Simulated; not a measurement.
# Cost against accuracy in the optics of GaS (model structure)

How far do the settings move the optical read-outs of GaS (model structure)? The cell was made here by substitution or stacking, whether or not such a phase is known.

Main program and level: unnamed code; DFT, PBE, plane-wave PAW, default files, scalar-relativistic, independent-particle optical response without local fields.

## 1. Starting point

The cell holds 4 atoms: 2 Ga and 2 S. Cell: a = 4.118 Å, b = 3.653 Å, c = 28.891 Å, α = 90.0°, β = 90.0°, γ = 90.0°. All In replaced by Ga in a single layer of InS. Vacuum lies along c. The height across the vacuum is the one that the program set for its solve, not the one typed.

## 2. Relaxation

The structure was built or cut out here, so it is relaxed before any spectrum is computed.

This step: DFT, PBE, plane-wave PAW, default files, scalar-relativistic, relaxation.

Contents of input.yaml:

```yaml
crystal:
  lattice:
    - [4.1182915, 0.0, 0.0]
    - [0.0, 3.65287449, 0.0]
    - [0.0, 0.0, 18.745636]
  atoms:
    - { symbol: Ga, position: [0.0, 0.0, 0.43210289] }
    - { symbol: Ga, position: [0.5, 0.5, 0.56789711] }
    - { symbol: S, position: [0.63, 0.5, 0.44473491] }
    - { symbol: S, position: [0.13, 0.0, 0.55526509] }
  periodic: [true, true, false]
kpoints:
  mp_grid: { grid: [7, 7, 1] }
scf:
  occupations: { method: fermi_dirac, width: 0.05 }
hamiltonian:
  xc: pbe
  pseudopotentials: { kind: paw }
output:
  forces: true
  stress: true
relax:
  f_tol: 0.02
  max_steps: 50
  cell: {}
```

On the command line:

```bash
$ dft run input.yaml --threads 4 --pin off --max-ram 8192MiB --backend cpu --events-out ev --progress --plain --runs-dir out
```

Numbers of over 12 decimals in the logs are rounded to 6 here.

Output:

```text
[...]
cell:  # Å, volume = 385.0789 Å³
    - [3.651112, 2.6077972962434267e-17, 0]
    - [2.3130844959708622e-17, 3.650569, 0]
    - [0, 0, 28.891098]
  atoms:
    - { symbol: Ga, position: [0.064996, -4.067677737758013e-18, 0.285412] }
    - { symbol: Ga, position: [0.564996, 0.5, 0.363426] }
    - { symbol: S, position: [0.565004, 0.5, 0.275424] }
    - { symbol: S, position: [0.065004, 4.067677737758012e-18, 0.373414] }
[key lines of the parts left out:]
SCF converged after 8 iterations
Free energy (F): -9371.519958 eV
Fermi energy:    -4.002523 eV
P = ½ c Tr σ = -0.0087 N/m
```

It took 21 s on 4 threads of Intel Xeon Platinum 8488C (Sapphire Rapids), shared host; peak memory 0.77 GiB; 77 s of CPU time.

With the open boundary the program solves in a cell lengthened to 28.9 Å along the normal; volumes below are of that cell.

Step by step:

| step | energy less that of the first step (eV) | largest force component (eV/Å) | volume (Å³) |
| --- | --- | --- | --- |
| 1 | 0.0000 | 1.1305 | 434.63 |
| 2 | -0.3721 | 0.8153 | 429.58 |
| 3 | -0.6476 | 0.1465 | 420.00 |
| 4 | -0.7332 | 0.2823 | 408.69 |
| 5 | -0.8575 | 0.1672 | 386.28 |
| 6 | -0.8684 | 0.0252 | 385.38 |
| 7 | -0.8686 | 0.0018 | 385.08 |
| 8* | -0.8669 | 0.0018 | 385.08 |

Relaxation steps marked * repeat the geometry before them on a plane-wave basis chosen anew for their cell, so energy and pressure can jump there.

Forces are held to the 4 operations that the run works with; a distortion that breaks them can't arise in this run.

| cell as run | before | after | change |
| --- | --- | --- | --- |
| a (Å) | 4.118 | 3.651 | -11.3 % |
| b (Å) | 3.653 | 3.651 | -0.1 % |

The atoms that moved most (Å, along periodic axes as changes of fractional coordinates times the final cell, across vacuum about the mean position):

| atom | dx | dy | dz | length |
| --- | --- | --- | --- | --- |
| S3 | -0.237 | 0.000 | -0.380 | 0.448 |
| S4 | -0.237 | 0.000 | 0.380 | 0.448 |
| Ga1 | 0.237 | 0.000 | 0.146 | 0.279 |
| Ga2 | 0.237 | 0.000 | -0.146 | 0.279 |

Final coordinates:

```cif
data_structure
_symmetry_space_group_name_H-M 'P 1'
_symmetry_Int_Tables_number 1
_cell_length_a 3.6511
_cell_length_b 3.6506
_cell_length_c 28.8911
_cell_angle_alpha 90.000
_cell_angle_beta 90.000
_cell_angle_gamma 90.000
_cell_volume 385.08
loop_
_atom_site_label
_atom_site_type_symbol
_atom_site_fract_x
_atom_site_fract_y
_atom_site_fract_z
_atom_site_occupancy
Ga1 Ga 0.06500 0.00000 0.28541 1
Ga2 Ga 0.56500 0.50000 0.36343 1
S3 S 0.56500 0.50000 0.27542 1
S4 S 0.06500 0.00000 0.37341 1
```

The relaxation ends with a largest force component of 0.0018 eV/Å.

## 3. Spectrum

With the density converged, the vertical transitions are summed over the zone.

This step: DFT, PBE, plane-wave PAW, default files, scalar-relativistic, independent-particle optical response without local fields.

Contents of input.yaml:

```yaml
crystal:
  lattice:
    - [3.6511118079, 0.0, 0.0]
    - [0.0, 3.6505689379, 0.0]
    - [0.0, 0.0, 17.83]
  atoms:
    - { symbol: Ga, position: [0.0649956021, 0.0, 0.4367950515] }
    - { symbol: Ga, position: [0.5649956021, 0.5, 0.5632049485] }
    - { symbol: S, position: [0.5650043979, 0.5, 0.4206106888] }
    - { symbol: S, position: [0.0650043979, 0.0, 0.5793893112] }
kpoints:
  mp_grid: { grid: [10, 10, 1] }
scf:
  occupations: { method: fermi_dirac, width: 0.05 }
hamiltonian:
  xc: pbe
  pseudopotentials: { kind: paw }
output:
  optics:
    e_range: [0, 20]
    de: 0.05
    sigma: 0.05
    drude_damping: 0.1
    nscf_kmesh: { grid: [18, 18, 1] }
    bands: { spectra_wanted_up_to: 20 }
```

Output:

```text
[...]
Crystal: 4 atoms, lattice volume = 237.650 Å³
Basis set: ecut = 420 eV, 4651 PW (Γ)
Bands: 23, of which v1, the nominal top of the filled ones, is band 19 counted from 1 (18 counted from 0)
[...]
k-points: 36 of 100
[...]
SCF 1 converged in 10 iterations: F = -9371.516676 eV  dr2 = 6.87e-13
[...]
SCF converged after 10 iterations
Free energy (F): -9371.516676 eV
[...]
Fermi energy:    -0.107433 eV
[...]
(head of the table of spectra)
# intraband_term = drude
# n_periodic_directions = 2
# eps1_interband_at_0(xx yy zz xy xz yz) = 3.188260 3.188101 3.897080 0.000000 0.000000 0.000000
# eps1_interband_at_0_completed(xx yy zz) = 3.205234 3.205075 3.914156
# k_sum = mesh_cells
# eps2_relative_error = 0.0028
# drude_weight_relative_error = 0.0037
# eps1_interband_at_0_relative_error = 0.0037
# f_sum_interband_n_eff(xx yy zz) = 14.464416 14.465913 18.509424
# f_sum_interband_n_eff_momentum_only(xx yy zz) = 16.507394 16.509082 21.432432
# fermi_ev = -0.084020
# fermi_mp_grid = 18 18 1
# fermi_mp_shift = 0 0 0
# occupation_method = fermi_dirac
# smearing_width_ev = 5e-2
# drude_damping_ev = 1e-1
# drude_plasma_energy_squared_ev2(xx yy zz xy xz yz) = 23.564433 23.556019 0.000000 0.000000 0.000000 0.000000
# drude_plasma_energy_ev(xx yy zz) = 4.854321 4.853454 0.000000
# f_sum_intraband_n_eff(xx yy zz) = 4.061434 4.059984 0.000000
# f_sum_n_eff(xx yy zz) = 18.525850 18.525897 18.509424 of n_electrons = 38.000000
```

It took 60 s on 4 threads; peak memory 3.1 GiB.

This step gave:

| Property | Result |
| --- | --- |
| strongest absorbance peak | 3.795 eV |
| peak absorbance | 16.63 % |
| bands summed | 107 |
| spectra valid up to | 28.42 eV |
| program's estimate of the k-sum error in Im epsilon | 0.28 % |
| electrons in the f-sum | 18.53 |

The absorbance of the free sheet, E ∥ x or y has structure finer than the step of the table below, so its rows give means over 0.5 eV, whole bins alone (the curve runs from 0.3 to 20 eV). Peaks (eV: height): 3.80: 16.6, 4.85: 15.6, 5.40: 14.3, 7.40: 10.7, 8.40: 9.88, 8.90: 7.95.

Absorbance of the free sheet, E ∥ x or y against photon energy; means over each step:

| photon energy (eV) | absorbance of the free sheet, E ∥ x or y (%) |
| --- | --- |
| 1.0 | 2.17 |
| 1.5 | 0.957 |
| 2.0 | 0.573 |
| 2.5 | 1.75 |
| 3.0 | 6.57 |
| 3.5 | 13.4 |
| 4.0 | 11.2 |
| 4.5 | 7.67 |
| 5.0 | 12.9 |
| 5.5 | 12.7 |
| 6.0 | 10.3 |
| 6.5 | 8.27 |
| 7.0 | 8.02 |
| 7.5 | 9.64 |
| 8.0 | 8.05 |
| 8.5 | 7.47 |
| 9.0 | 7.20 |
| 9.5 | 6.68 |
| 10.0 | 6.02 |
| 10.5 | 3.87 |
| 11.0 | 3.34 |
| 11.5 | 2.93 |
| 12.0 | 2.98 |
| 12.5 | 2.67 |
| 13.0 | 2.38 |
| 13.5 | 2.13 |
| 14.0 | 2.59 |
| 14.5 | 2.05 |
| 15.0 | 2.07 |
| 15.5 | 1.84 |
| 16.0 | 1.57 |
| 16.5 | 1.29 |
| 17.0 | 1.31 |
| 17.5 | 2.13 |
| 18.0 | 1.89 |
| 18.5 | 2.62 |
| 19.0 | 2.02 |
| 19.5 | 2.00 |

## 4. Open boundary along the normal

Images of the sheet along the normal can still act on each other, so their distance or their coupling is changed.

Edit input.yaml of step 3 so:

```diff
@@ -10,2 +10,3 @@
     - { symbol: S, position: [0.0650043979, 0.0, 0.5793893112] }
+  periodic: [true, true, false]
 kpoints:
```

Output:

```text
[...]
Crystal: 4 atoms, lattice volume = 392.689 Å³
Basis set: ecut = 420 eV, 7675 PW (Γ)
Bands: 23, of which v1, the nominal top of the filled ones, is band 19 counted from 1 (18 counted from 0)
[...]
k-points: 36 of 100
[...]
SCF 1 converged in 10 iterations: F = -9371.516672 eV  dr2 = 6.08e-13
[...]
SCF converged after 10 iterations
Free energy (F): -9371.516672 eV
[...]
Fermi energy:    -4.188150 eV
[...]
(head of the table of spectra)
# intraband_term = drude
# n_periodic_directions = 2
[...]
# eps1_interband_at_0_completed(xx yy zz) = 2.334564 2.334467 2.763317
# k_sum = mesh_cells
# eps2_relative_error = 0.0027
# drude_weight_relative_error = 0.0037
# eps1_interband_at_0_relative_error = 0.0037
# f_sum_interband_n_eff(xx yy zz) = 14.615431 14.616903 18.664797
# f_sum_interband_n_eff_momentum_only(xx yy zz) = 16.590393 16.592109 21.529231
# fermi_ev = -4.164745
# fermi_mp_grid = 18 18 1
# fermi_mp_shift = 0 0 0
# occupation_method = fermi_dirac
# smearing_width_ev = 5e-2
# drude_damping_ev = 1e-1
[...]
# drude_plasma_energy_ev(xx yy zz) = 3.776373 3.775696 0.000000
# f_sum_intraband_n_eff(xx yy zz) = 4.061474 4.060019 0.000000
# f_sum_n_eff(xx yy zz) = 18.676905 18.676922 18.664797 of n_electrons = 38.000000
```

The job ended after 3 min (4 threads; peak memory 3.8 GiB).

Read-outs, printed or worked out from the files:

* bands summed: 148
* spectra valid up to: 29.22 eV
* program's estimate of the k-sum error in Im epsilon: 0.27 %
* electrons in the f-sum: 18.68

The absorbance of the free sheet has structure finer than the step of the table below, so its rows give means over 0.5 eV, whole bins alone (the curve runs from 0.3 to 20 eV). Peaks (eV: height): base run 3.80: 16.6, 4.85: 15.6, 5.40: 14.3, 7.40: 10.7, 8.40: 9.88, 8.90: 7.95; open boundary along the normal 3.80: 16.6, 4.85: 15.6, 5.40: 14.2, 7.40: 11.0, 8.40: 10.1, 8.90: 7.84.

The runs together. Absorbance of the free sheet against photon energy; means over each step:

| photon energy (eV) | base run (%) | open boundary along the normal (%) |
| --- | --- | --- |
| 1.0 | 2.17 | 2.17 |
| 1.5 | 0.957 | 0.957 |
| 2.0 | 0.573 | 0.573 |
| 2.5 | 1.75 | 1.75 |
| 3.0 | 6.57 | 6.57 |
| 3.5 | 13.4 | 13.4 |
| 4.0 | 11.2 | 11.2 |
| 4.5 | 7.67 | 7.67 |
| 5.0 | 12.9 | 12.9 |
| 5.5 | 12.7 | 12.7 |
| 6.0 | 10.3 | 10.2 |
| 6.5 | 8.27 | 8.26 |
| 7.0 | 8.02 | 8.05 |
| 7.5 | 9.64 | 9.57 |
| 8.0 | 8.05 | 8.02 |
| 8.5 | 7.47 | 7.59 |
| 9.0 | 7.20 | 7.15 |
| 9.5 | 6.68 | 6.71 |
| 10.0 | 6.02 | 5.94 |
| 10.5 | 3.87 | 3.87 |
| 11.0 | 3.34 | 3.31 |
| 11.5 | 2.93 | 3.12 |
| 12.0 | 2.98 | 3.01 |
| 12.5 | 2.67 | 2.34 |
| 13.0 | 2.38 | 2.44 |
| 13.5 | 2.13 | 2.39 |
| 14.0 | 2.59 | 2.43 |
| 14.5 | 2.05 | 2.17 |
| 15.0 | 2.07 | 1.97 |
| 15.5 | 1.84 | 1.91 |
| 16.0 | 1.57 | 1.43 |
| 16.5 | 1.29 | 1.35 |
| 17.0 | 1.31 | 1.36 |
| 17.5 | 2.13 | 2.06 |
| 18.0 | 1.89 | 1.93 |
| 18.5 | 2.62 | 2.65 |
| 19.0 | 2.02 | 2.04 |
| 19.5 | 2.00 | 1.99 |

The strongest peak stays at 3.79 eV, at 3.0 times the base run's time.

## 5. Summary of results

```
strongest absorbance peak : 3.79 eV
peak absorbance           : 16.6 %
```

In the base run the highest peak of the absorbance, the carriers’ rise at the lowest energies apart, is 16.6 % of normally incident light, at 3.79 eV (E ∥ x, up to 20 eV). The carriers' damping of 0.1 eV is typed, not computed; it shapes the response at the lowest energies. In the base run the cell is 17.8 Å high, and the in-plane polarisability is (ε − 1) times that height over 4π; a run in another cell uses its own height. The Fermi-Dirac width of 0.05 eV acts as an electron temperature of 580 K in the carriers' term.

[Logs are printed without paths, hosts, clocks, repeated set-up lines and the standing remarks that a program may print on its own settings, such as how far it seeks lower states.]

[Hosts, paths, dates, database ids (printed as entryN), source tags and the programs' standing remarks are cut or masked in the printed files.]
